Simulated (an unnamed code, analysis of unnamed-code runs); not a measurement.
# monolayer CdPS3 with Cd_S (site 1)

Question: what does Cd_S (site 1) cost in monolayer CdPS3, which spin state does it take, and where do its states lie against the vacuum level? Model: a cell of 40 host atoms with 1 S taken out and 1 Cd put in, with vacuum above and below.

Program: the unnamed code. Level of theory: plane-wave PAW DFT, PBE, LDA and PBEsol; supercells relaxed in a periodic cell with vacuum, the primitive cell and the final single points with the Coulomb interaction cut along the normal. Results are calculated unless marked as measured.

**1. Set-up**

The cell holds 40 atoms: 9 Cd, 8 P and 23 S. Cell: a = 12.590 Å, b = 12.590 Å, c = 34.000 Å, α = 90.0°, β = 90.0°, γ = 120.0°. It derives from CdPS3 (CdPS3 monolayer (from C2/m)), repeated 2×2×1. Vacuum lies along c. Nearest the centre at fractional (0.344, 0.344, 0.550): Cd6 at 0.00 Å, P33 at 2.05 Å, Cd2 at 2.76 Å, Cd1 at 2.76 Å, S25 at 3.40 Å, S17 at 3.40 Å, P34 at 3.45 Å, S5 at 3.76 Å.

As a file:

```xyz
40
Lattice="12.5899 0.0009 0.0000 -6.2938 10.9038 0.0000 0.0000 0.0000 34.0000" Properties=species:S:1:pos:R:3
Cd   -0.0002    3.6354   17.0000
Cd    3.1485    1.8174   17.0000
P    -0.0003   -0.0005   18.1276
P     0.0005    0.0009   15.8724
S    -1.1837    5.4510   18.7050
Cd    2.1655    3.7506   18.7028
S     5.3126    1.7002   18.7050
S    -2.1643    3.7526   15.2950
S     0.9828    1.7022   15.2972
S     4.3320    0.0018   15.2950
Cd   -3.1471    9.0873   17.0000
Cd    0.0016    7.2693   17.0000
P    -3.1472    5.4515   18.1276
P    -3.1464    5.4528   15.8724
S    -4.3306   10.9029   18.7050
S    -0.9814    9.2025   18.7028
S     2.1657    7.1521   18.7050
S    -5.3112    9.2045   15.2950
S    -2.1641    7.1541   15.2972
S     1.1851    5.4538   15.2950
Cd    6.2947    3.6358   17.0000
Cd    9.4435    1.8179   17.0000
P     6.2947    0.0000   18.1276
P     6.2955    0.0013   15.8724
S     5.1113    5.4514   18.7050
S     8.4604    3.7510   18.7028
S    11.6075    1.7006   18.7050
S     4.1307    3.7531   15.2950
S     7.2778    1.7027   15.2972
S    10.6269    0.0023   15.2950
Cd    3.1478    9.0878   17.0000
Cd    6.2966    7.2698   17.0000
P     3.1478    5.4519   18.1276
P     3.1486    5.4533   15.8724
S     1.9644   10.9033   18.7050
S     5.3135    9.2030   18.7028
S     8.4606    7.1526   18.7050
S     0.9838    9.2050   15.2950
S     4.1309    7.1546   15.2972
S     7.4800    5.4542   15.2950
```

The cell's shortest repeat is 12.6 Å.

**2. The perfect sheet**

One layer is cut from the bulk crystal and relaxed, atoms and in-plane cell, with the Coulomb interaction cut along the normal so that the layer doesn't feel its images.

File cell/input.yaml:

```yaml
crystal:
  lattice:
    - [6.25337, 0.0, 0.0]
    - [-3.126493, 5.415687, 0.0]
    - [0.0, 0.0, 27.381099]
  atoms:
    - { symbol: Cd, position: [0.3330523, 0.667027, 0.5] }
    - { symbol: Cd, position: [0.667027, 0.3330523, 0.5] }
    - { symbol: P, position: [0.0, 0.0, 0.5408714] }
    - { symbol: P, position: [7.93e-05, 7.93e-05, 0.4591286] }
    - { symbol: S, position: [0.3106366, 0.9997647, 0.5617415] }
    - { symbol: S, position: [0.6886563, 0.6886563, 0.5614165] }
    - { symbol: S, position: [0.9997647, 0.3106366, 0.5617415] }
    - { symbol: S, position: [0.0003146, 0.6894427, 0.4382585] }
    - { symbol: S, position: [0.311423, 0.311423, 0.4385835] }
    - { symbol: S, position: [0.6894427, 0.0003146, 0.4382585] }
  periodic: [true, true, false]
basis:
  ecutwfc: 420
  xc_grid: 2
hamiltonian:
  xc: pbe
kpoints:
  mp_grid: { grid: [6, 6, 1] }
scf:
  occupations: { method: fermi_dirac, width: 0.02 }
  max_iter: 60
relax:
  f_tol: 0.005
  max_steps: 60
  cell: {}
output:
  forces: true
checkpoint:
  write: "../cell.run"
  compress: false
  write_wavefunctions: false
  write_every: 100000
```

Run with:

```bash
$ dft run input.yaml --threads 4 --pin off --max-ram 10362MiB --backend cpu --events-out ev --progress --plain --runs-dir out
```

Numbers of over 12 decimals in the logs are rounded to 6 here.

Output:

```text
[... repeated set-up lines and file paths are left out, and long positions are rounded to six places ...]
Warning: crystal.periodic: the lattice vector that does not repeat stood 0.000° off the slab's normal, 27.381 Å along it as the deck builds it. [...]
crystal.periodic: the lattice vector that does not repeat stood 0.000° off the slab's normal, 27.381 Å along it as the deck builds it. [...]
Engine: dft, aarch64-unknown-linux-gnu
Pseudopotentials: kind: paw
Pseudopotential: Cd, paw, valence charge 20, recommended cutoff 420 eV (normal), Cd.paw
Pseudopotential: P, paw, valence charge 5, recommended cutoff 420 eV (normal), P.paw
Pseudopotential: S, paw, valence charge 6, recommended cutoff 420 eV (normal), S.paw
Functional definition: PBE
  parameter kappa = 0.804
  parameter beta = 0.066725
  exchange = pbe_x(kappa = kappa, mu = beta*pi^2/3)
  correlation = pbe_c(beta = beta)
Crystal: 10 atoms, lattice volume = 1035.028 Å³
Basis set: ecut = 420 eV, 20251 PW (Γ), exchange–correlation on 90×90×432 points (8 copies of the dense FFT grid, shifted against one another)
Bands: 53, of which v1, the nominal top of the filled ones, is band 43 counted from 1 (42 counted from 0)
Symmetry: 4 space group operations
Space group: C2/m (ITA 12), of the structure as read, at distance tolerance 1.0e-4 Å
k-points: 13 of 36
Non-local potential: Cd, projectors of the file, l = 0: 3, l = 1: 2, l = 2: 2, l = 3: 1
Non-local potential: P, projectors of the file, l = 0: 2, l = 1: 2, l = 2: 2
Non-local potential: S, projectors of the file, l = 0: 2, l = 1: 2, l = 2: 2
PAW form: soft (Blöchl's): semilocal exchange-correlation on the pseudo side does not see the compensation charge
PAW one-centre angular grid: Cd, 590 points (default); XC on 64 Gauss nodes
PAW one-centre angular grid: P, 110 points (default); XC on 64 Gauss nodes
PAW one-centre angular grid: S, 110 points (default); XC on 64 Gauss nodes
Initial density: superposition of atomic densities (neutral atoms: chi_scale 0, normalization atom), corrected by the library's trained network
Initial wavefunctions: pseudopotential atomic-orbital guess
Functional: x = pbe(κ = 0.804, μ = 0.219515), c = pbe(β = 0.066725)
SCF iter   1: F=—  HF=-23436.768653 eV  |F-HF|=—  |Δ(HF+E_count)|=         —  Δρ=5.39e-4  dr2=2.36e-3  ethr=1.77e-3  ⟨swp⟩=16.9  Hψ=4617  notcnv=0  defer=1
preconditioner: auto → Resta (q_TF=auto, 1.802 Å⁻¹)  ε∞=1.9  [insulator: Δε(μ)=1.961 eV  Ē_g=10.356 eV  σ=0.020 eV  W_gap=1.00  n_scr=94 (ndim 8)  ℏωp=9.7 eV  f_vac=0.765  D(μ)=0.00/eV (n_scr^D=0)  ε∞_Penn≈1.9  vacuum switching on, ρ_ref=7.8e-3 e/Å³]
[...]
basis re-selected at this cell: Δ(F+E_penalty+E_count) = -4.456e-4 eV, ΔP = +0.000 N/m vs the last step (what re-selecting the basis moved, of the pressure what is left beyond the Pulay correction that the steps carried, after the strain that the cell walked [...]
SCF converged after 6 iterations
Free energy (F): -23436.805306 eV
Harris-Foulkes:  -23436.805306 eV  (|F-HF|=6.01e-9)
Internal energy: -23436.805306 eV  (E = F + TS)
E sigma→0 (E₀):  -23436.805306 eV
Fermi energy:    -5.262193 eV
--- Per-component energies (eV) ---
  E_band       = -2123.562144
  E_kinetic    = 1792.011303
  E_local      = -129051.175321  (includes V_loc(G=0)·N_el)
  E_nonlocal   = 306.326555
  E_hartree    = 63522.445928
  E_xc         = -1057.772475
  E_vxc        = -1087.345124  (∫ρ·V_xc dr)
  E_paw        = -12908.787241  (= ΣΔE_a)
  E_vpaw       = -1128.271798  (= ΣTr[D̂ρ^β])
  E_aug_tail   = 0.000045  (compensation charges beyond the density's cutoff)
  E_ewald      = 53960.145900
  E_smearing   = -0.000000  (= −TS)
  E_closure    = 0.000000  (closes the sum)
  Σ components = -23436.805306   (vs F -23436.805306, Δ=0.00e0)
--- Forces (eV/Å), atoms counted from 1 ---
  atom   1  Cd     0.00002814    -0.00001625     0.00000000
  atom   2  Cd    -0.00002814     0.00001625     0.00000000
  atom   3  P     -0.00053789    -0.00093161     0.00439812
  atom   4  P      0.00053789     0.00093161    -0.00439812
  atom   5  S      0.00112409     0.00113812    -0.00100351
  atom   6  S      0.00052456     0.00090852     0.00081463
  atom   7  S      0.00042365     0.00154254    -0.00100351
  atom   8  S     -0.00042365    -0.00154254     0.00100351
  atom   9  S     -0.00052456    -0.00090852    -0.00081463
  atom  10  S     -0.00112409    -0.00113812     0.00100351
  max |Σ_I F_I| component: 0.00e0 eV/Å
--- 2D stress c σ (N/m, compression-positive) ---
        0.004003      -0.002918       0.000000
       -0.002918       0.000634      -0.000000
        0.000000      -0.000000       0.000000
  P = ½ c Tr σ = 0.0023 N/m
--- Relaxed structure (5 steps of the walk, 5 accepted, 1 SCFs on fresh bases) ---
  F+E_penalty+E_count = -23436.80530588 eV   max|allowed force component| = 4.398e-3 eV/Å   (the final SCF, on the basis selected at the relaxed cell)
  cell:  # Å, volume = 1048.9240 Å³
    - [6.294948, 0.000446492, 0]
    - [-3.146894, 5.451920, 0]
    - [0, 0, 30.562200]
  atoms:
    - { symbol: Cd, position: [0.333297, 0.666783, 0.447957] }
    - { symbol: Cd, position: [0.666783, 0.333297, 0.447957] }
    - { symbol: P, position: [-8.583847384443632e-5, -8.583847384443636e-5, 0.484852] }
    - { symbol: P, position: [0.000165, 0.000165, 0.411062] }
    - { symbol: S, position: [0.311770, 0.999798, 0.503746] }
    - { symbol: S, position: [0.687883, 0.687883, 0.503674] }
    - { symbol: S, position: [0.999798, 0.311770, 0.503746] }
    - { symbol: S, position: [0.000281, 0.688310, 0.392168] }
    - { symbol: S, position: [0.312196, 0.312196, 0.392240] }
    - { symbol: S, position: [0.688310, 0.000281, 0.392168] }
```

It took 51 s on 4 threads of Arm Neoverse V2, shared host; peak memory 2 GiB.

The in-plane vectors went from 6.253 and 6.253 Å, as in the bulk, to 6.295 and 6.295 Å; the layer is 3.41 Å thick between its outer atoms.

**3. Does the sheet stay flat and symmetric?**

The defect-free supercell is relaxed from atoms displaced by 0.08 Å at random. A buckling or a charge-density wave of the sheet itself would otherwise be counted to the defect.

File pristine.relax/input.yaml:

```yaml
crystal:
  lattice:
    - [12.5898961276, 0.0008929833, 0.0]
    - [-6.2937881486, 10.9038395092, 0.0]
    - [0.0, 0.0, 15.0]
  atoms:
    - { symbol: Cd, position: [0.1666482745, 0.3333913755, 0.5] }
    - { symbol: Cd, position: [0.3333913755, 0.1666482745, 0.5] }
    - { symbol: P, position: [-4.29192e-05, -4.29192e-05, 0.5751726562] }
    - { symbol: P, position: [8.25692e-05, 8.25692e-05, 0.4248273438] }
[... 30 atom lines left out ...]
    - { symbol: S, position: [0.6558848927, 0.9998989497, 0.6136697083] }
    - { symbol: S, position: [0.8439415999, 0.8439415999, 0.6135227722] }
    - { symbol: S, position: [0.9998989497, 0.6558848927, 0.6136697083] }
    - { symbol: S, position: [0.5001407003, 0.8441547573, 0.3863302917] }
    - { symbol: S, position: [0.6560980501, 0.6560980501, 0.3864772278] }
    - { symbol: S, position: [0.8441547573, 0.5001407003, 0.3863302917] }
basis:
  ecutwfc: 420
  xc_grid: 2
hamiltonian:
  xc: pbe
kpoints:
  mp_grid: { grid: [2, 2, 1] }
scf:
  occupations: { method: fermi_dirac, width: 0.01 }
  max_iter: 60
output:
  forces: true
relax:
  f_tol: 0.015
  max_steps: 100
  random_displacement: { amplitude: 0.08, seed: 5057 }
```

Output:

```text
[...]
Crystal: 40 atoms, lattice volume = 2059.257 Å³
Basis set: ecut = 420 eV, 40191 PW (Γ), exchange–correlation on 180×180×216 points (8 copies of the dense FFT grid, shifted against one another)
Bands: 212, of which v1, the nominal top of the filled ones, is band 172 counted from 1 (171 counted from 0)
Symmetry: 1 space group operations
k-points: 4
[...]
SCF iter   1: F=—  HF=-93745.726965 eV  |F-HF|=—  |Δ(HF+E_count)|=         —  Δρ=8.87e-4  dr2=1.94e-2  ethr=1.77e-3  ⟨swp⟩=9.2  Hψ=4497  notcnv=0  defer=62
[...]
SCF iter   6: F=-93745.724496 eV  HF=-93745.724495 eV  |F-HF|=1.69e-6  |Δ(HF+E_count)|=   1.90e-6  Δρ=5.18e-6  dr2=7.96e-7  ethr=1.64e-9  ⟨swp⟩=5.0  Hψ=2674  notcnv=0
SCF 1 converged in 6 iterations: F = -93745.724496 eV  dr2 = 7.96e-7
[...]
- { symbol: Cd, position: [0.166690, 0.833606, 0.499759] }
    - { symbol: Cd, position: [0.333477, 0.667014, 0.500208] }
    - { symbol: P, position: [6.209289493930292e-5, 0.500298, 0.575241] }
    - { symbol: P, position: [0.000119, 0.500216, 0.424858] }
    - { symbol: S, position: [0.156054, 1.000033, 0.613783] }
    - { symbol: S, position: [0.343955, 0.844287, 0.613588] }
[...]
- { symbol: Cd, position: [0.666668, 0.333692, 0.499784] }
    - { symbol: Cd, position: [0.833475, 0.167130, 0.500390] }
    - { symbol: P, position: [0.500025, 0.000276, 0.575259] }
    - { symbol: P, position: [0.500158, 0.000309, 0.424884] }
[...]
- { symbol: Cd, position: [0.666823, 0.833686, 0.500374] }
    - { symbol: Cd, position: [0.833285, 0.666721, 0.500257] }
    - { symbol: P, position: [0.499996, 0.500238, 0.575395] }
    - { symbol: P, position: [0.500014, 0.500296, 0.425013] }
[...]
- { symbol: S, position: [1.000110, 0.656337, 0.613582] }
    - { symbol: S, position: [0.500231, 0.844344, 0.386533] }
    - { symbol: S, position: [0.656077, 0.656201, 0.386650] }
    - { symbol: S, position: [0.844254, 0.500396, 0.386338] }
[key lines of the parts left out:]
SCF converged after 7 iterations
Free energy (F): -93747.216935 eV
Fermi energy:    -0.095046 eV
```

It took 1.9 min on 4 threads; peak memory 7.3 GiB.

At a 2×2×1 Γ-centred mesh the symmetric supercell lies within 1 meV an atom of the primitive cell's dense mesh.

It returns to the energy of the symmetric cell, so the symmetric sheet is kept as the host.

**4. Band edges against the vacuum level**

With the interaction cut along the normal, the potential far from the sheet is the zero of energy, so band edges and defect states of different cells share one scale, as long as a cell has no dipole along the normal.

File host/input.yaml:

```yaml
crystal:
  lattice:
    - [6.2949480638, 0.0004464916, 0.0]
    - [-3.1468940743, 5.4519197546, 0.0]
    - [0.0, 0.0, 34.0]
  atoms:
    - { symbol: Cd, position: [0.333296549, 0.666782751, 0.5] }
    - { symbol: Cd, position: [0.666782751, 0.333296549, 0.5] }
    - { symbol: P, position: [-8.58385e-05, -8.58385e-05, 0.5331644072] }
    - { symbol: P, position: [0.0001651385, 0.0001651385, 0.4668355928] }
    - { symbol: S, position: [0.3117697854, 0.9997978994, 0.5501484007] }
    - { symbol: S, position: [0.6878831997, 0.6878831997, 0.5500835759] }
    - { symbol: S, position: [0.9997978994, 0.3117697854, 0.5501484007] }
    - { symbol: S, position: [0.0002814006, 0.6883095146, 0.4498515993] }
    - { symbol: S, position: [0.3121961003, 0.3121961003, 0.4499164241] }
    - { symbol: S, position: [0.6883095146, 0.0002814006, 0.4498515993] }
  periodic: [true, true, false]
basis:
  ecutwfc: 420
  xc_grid: 2
hamiltonian:
  xc: pbe
kpoints:
  mp_grid: { grid: [4, 4, 1] }
  band_path: { path: [VBM, CBM], npoints: 1 }
scf:
  occupations: { method: fixed }
  max_iter: 60
output:
  forces: true
  eigenvalues: true
  write_potential: true
  volumetric_format: npy
```

Output:

```text
[...]
Crystal: 10 atoms, lattice volume = 1166.913 Å³
Basis set: ecut = 420 eV, 22841 PW (Γ), exchange–correlation on 90×90×480 points (8 copies of the dense FFT grid, shifted against one another)
Bands: 53, of which v1, the nominal top of the filled ones, is band 43 counted from 1 (42 counted from 0)
Symmetry: 4 space group operations
[...]
k-points: 7 of 16
[...]
SCF iter   1: F=—  HF=-23436.802838 eV  |F-HF|=—  |Δ(HF+E_count)|=         —  Δρ=5.16e-4  dr2=2.53e-3  ethr=1.77e-3  ⟨swp⟩=7.1  Hψ=1819  notcnv=0  defer=50
[...]
SCF iter   7: F=-23436.804271 eV  HF=-23436.804271 eV  |F-HF|=5.05e-9  |Δ(HF+E_count)|=   5.80e-8  Δρ=7.18e-7  dr2=5.68e-9  ethr=1.16e-10  ⟨swp⟩=38.0  Hψ=4992  notcnv=0
SCF 1 converged in 7 iterations: F = -23436.804271 eV  dr2 = 5.68e-9
[...]
NSCF: frozen V_eff on 13 k-points
[...]
SCF converged after 7 iterations
Free energy (F): -23436.804271 eV
[...]
Internal energy: -23436.804271 eV  (E = F + TS)
E sigma→0 (E₀):  -23436.804271 eV
Fermi energy:    -6.387738 eV
[...]
--- Forces (eV/Å), atoms counted from 1 ---
  atom   1  Cd     0.00002012    -0.00001162     0.00000000
  atom   2  Cd    -0.00002012     0.00001162     0.00000000
  atom   3  P     -0.00053233    -0.00092198     0.00525664
  atom   4  P      0.00053233     0.00092198    -0.00525664
  atom   5  S      0.00047374     0.00114120    -0.00138597
  atom   6  S      0.00084643     0.00146599     0.00042617
  atom   7  S      0.00075147     0.00098085    -0.00138597
  atom   8  S     -0.00075147    -0.00098085     0.00138597
  atom   9  S     -0.00084643    -0.00146599    -0.00042617
  atom  10  S     -0.00047374    -0.00114120     0.00138597
  max |Σ_I F_I| component: 0.00e0 eV/Å
--- Band table (eV; the first three rows and the last of 7) ---
[...]
[... further k-points left out ...]
  ° read free of the cell's end (the report's vacuum.weakly_bound_levels)
```

Wall time 29 s (4 threads); peak memory 2.1 GiB; 1.8 min of CPU time.

The column dr2 measures how far the density is from self-consistency, as an energy; F and HF (Harris–Foulkes) agree once it is small.

The band edges were searched for over the zone, on the density of this mesh. The valence top lies 6.22 eV and the conduction bottom 4.32 eV below the vacuum level: a gap of 1.90 eV.

[end of part 1 of 3]

[Logs are printed without paths, hosts, clocks, repeated set-up lines and the standing remarks that a program may print on its own settings, such as how far it seeks lower states.]

[Hosts, paths, dates, database ids (printed as entryN), source tags and the programs' standing remarks are cut or masked in the printed files.]

[Maps of the electrostatic potential energy from the unnamed code leave out the sawtooth potential of an applied field or a dipole correction, so their vacuum need not be flat.]
